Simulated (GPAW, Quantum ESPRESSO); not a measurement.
Consider KTiS2 (R3m).

```xyz
4
Lattice="1.8250 1.0537 7.3718 -1.8250 1.0537 7.3718 0.0000 -2.1074 7.3718" Properties=species:S:1:pos:R:3 pbc="T T T"
Ti    0.0000    0.0000    0.2919
K     0.0000    0.0000    4.0177
S     0.0000    0.0000    9.0523
S     0.0000    0.0000   13.6631
```

Absorber: atom 1, with 3 S at 2.51 Å and 3 S at 2.52 Å (octahedral, site symmetry 3m). Method: Quantum ESPRESSO XSpectra, LDA, excited-electron core hole (neutral cell), 12-atom cell with 6.3 Å between holes, 5×5×3 k points, dipole transitions, Lorentzian half width 0.47 eV up to 4 eV, rising linearly to 4 eV at 25 eV.

Q: Predict the near-edge structure at the Ti K edge.

Main maxima up to 30 eV above the zero (height): 8.8 eV (1.45) and 19.1 eV (1.41). A K edge sees empty p states. The first eV above the zero hold little dipole weight, as the lowest empty bands are of d character; the main edge, of 4p character, rises through 0.6 near 5 eV above the zero. The total-energy difference is 4971.84 eV. One term is added: -22.68 eV, since the hole is spin-paired here and a spin-polarised one costs that much less in the free atom (computed apart). The photon energy is then 4949.16 eV. The tabulated edge of the element is 4966 eV. The functional leaves an error in such absolute values: in the free atom LDA prices this hole 13.2 eV below PBE (computed apart), and PBE is itself good to a few eV.

The Ti K spectrum (energy from the energy zero of the input (xe0, at the border of filled and empty states); intensity scaled to a mean of 1 over the first 20 eV; the points at xe0, where the cut of filled states can leave a spike, are interpolated; polarised curves are means over the symmetry-equivalent atoms):

| E (eV) | isotropic | ε ⊥ c | ε ∥ c |
| --- | --- | --- | --- |
| -2.0 | 0.03 | 0.03 | 0.03 |
| -1.5 | 0.04 | 0.04 | 0.03 |
| -1.0 | 0.04 | 0.05 | 0.04 |
| -0.5 | 0.06 | 0.06 | 0.04 |
| 0.0 | 0.09 | 0.11 | 0.05 |
| 0.5 | 0.13 | 0.17 | 0.06 |
| 1.0 | 0.13 | 0.17 | 0.07 |
| 1.5 | 0.12 | 0.13 | 0.09 |
| 2.0 | 0.14 | 0.15 | 0.13 |
| 2.5 | 0.16 | 0.17 | 0.14 |
| 3.0 | 0.20 | 0.21 | 0.16 |
| 3.5 | 0.24 | 0.25 | 0.21 |
| 4.0 | 0.32 | 0.33 | 0.30 |
| 4.5 | 0.54 | 0.56 | 0.50 |
| 5.0 | 0.72 | 0.72 | 0.72 |
| 5.5 | 0.85 | 0.82 | 0.92 |
| 6.0 | 0.95 | 0.93 | 0.99 |
| 6.5 | 1.04 | 1.06 | 1.01 |
| 7.0 | 1.16 | 1.18 | 1.11 |
| 7.5 | 1.27 | 1.27 | 1.28 |
| 8.0 | 1.38 | 1.35 | 1.43 |
| 8.5 | 1.44 | 1.41 | 1.50 |
| 9.0 | 1.45 | 1.42 | 1.50 |
| 9.5 | 1.40 | 1.38 | 1.43 |
| 10.0 | 1.32 | 1.32 | 1.32 |
| 10.5 | 1.25 | 1.26 | 1.23 |
| 11.0 | 1.20 | 1.21 | 1.18 |
| 11.5 | 1.18 | 1.19 | 1.16 |
| 12.0 | 1.18 | 1.19 | 1.17 |
| 12.5 | 1.19 | 1.20 | 1.18 |
| 13.0 | 1.21 | 1.21 | 1.20 |
| 13.5 | 1.22 | 1.22 | 1.21 |
| 14.0 | 1.23 | 1.23 | 1.24 |
| 14.5 | 1.25 | 1.24 | 1.26 |
| 15.0 | 1.26 | 1.25 | 1.29 |
| 15.5 | 1.28 | 1.27 | 1.31 |
| 16.0 | 1.30 | 1.29 | 1.32 |
| 16.5 | 1.33 | 1.32 | 1.34 |
| 17.0 | 1.35 | 1.36 | 1.35 |
| 17.5 | 1.38 | 1.38 | 1.36 |
| 18.0 | 1.39 | 1.40 | 1.37 |
| 18.5 | 1.40 | 1.42 | 1.37 |
| 19.0 | 1.41 | 1.42 | 1.37 |
| 19.5 | 1.40 | 1.42 | 1.37 |
| 20.0 | 1.40 | 1.41 | 1.37 |
| 20.5 | 1.40 | 1.41 | 1.37 |
| 21.0 | 1.39 | 1.40 | 1.37 |
| 21.5 | 1.39 | 1.40 | 1.37 |
| 22.0 | 1.39 | 1.40 | 1.37 |
| 22.5 | 1.38 | 1.39 | 1.36 |
| 23.0 | 1.38 | 1.39 | 1.36 |
| 23.5 | 1.38 | 1.39 | 1.36 |
| 24.0 | 1.37 | 1.38 | 1.35 |
| 24.5 | 1.36 | 1.37 | 1.34 |
| 25.0 | 1.36 | 1.37 | 1.34 |
| 25.5 | 1.35 | 1.36 | 1.33 |
| 26.0 | 1.35 | 1.36 | 1.33 |
| 26.5 | 1.35 | 1.36 | 1.33 |
| 27.0 | 1.34 | 1.35 | 1.32 |
| 27.5 | 1.34 | 1.35 | 1.32 |
| 28.0 | 1.33 | 1.34 | 1.31 |
| 28.5 | 1.32 | 1.33 | 1.31 |
| 29.0 | 1.31 | 1.32 | 1.30 |
| 29.5 | 1.30 | 1.30 | 1.30 |
| 30.0 | 1.29 | 1.29 | 1.29 |
| 30.5 | 1.27 | 1.27 | 1.28 |
| 31.0 | 1.26 | 1.25 | 1.28 |
| 31.5 | 1.25 | 1.24 | 1.27 |
| 32.0 | 1.23 | 1.22 | 1.26 |

The primitive cell holds an odd number of electrons, so a spin-paired run has to come out metallic; that is right for a metal, but some such compounds are magnetic or distorted insulators. Quadrupole 1s→3d transitions, which feed the pre-edge, are not in the dipole spectrum. The holes are only 6.3 Å apart, so the shape is probably not converged with cell size; no larger cell was run here. Lifetime broadening is put in by hand, and intensities beyond about 20 eV depend on it and on the partial waves. The structure is a computed Materials Project entry and may be a hypothetical form.

Measured cost of the runs behind these results (LDA, KTiS2, cutoff 41 Ry), on shared hosts:

| program | run | atoms | k-mesh | core hole | hardware | wall time |
| --- | --- | --- | --- | --- | --- | --- |
| Quantum ESPRESSO's pw.x | SCF | 4 | 9×9×9 | – | 4 MPI ranks of Arm Neoverse V2 | 47 s |
| Quantum ESPRESSO's pw.x | SCF | 12 | 5×5×4 | XCH | 4 MPI ranks of Arm Neoverse V2 | 1.9 min |
| Quantum ESPRESSO's xspectra.x | a stored spectrum broadened anew | 12 | 5×5×3 | XCH | 1 thread of Arm Neoverse V2 | 4.1 s |

Each time is that of one step. Some steps read the files of earlier runs, which need not all be listed here.

[Banner, clock and machine lines of the logs are left out without a mark of their own.]

[Logs are printed without paths, hosts, clocks, repeated set-up lines and the standing remarks that a program may print on its own settings, such as how far it seeks lower states.]

[Hosts, paths, dates, database ids (printed as entryN), source tags and the programs' standing remarks are cut or masked in the printed files.]

[Lists of maxima count a maximum above −3 eV only where it reaches 4 % of the highest in the window and stands out from its surroundings by 2 % of it (1.5 % where it reaches 55 %); shoulders and weaker maxima are passed over, and of the rest the first, up to two pre-edge ones and the few strongest are named.]

[This study's Quantum ESPRESSO runs used version 7.5.]
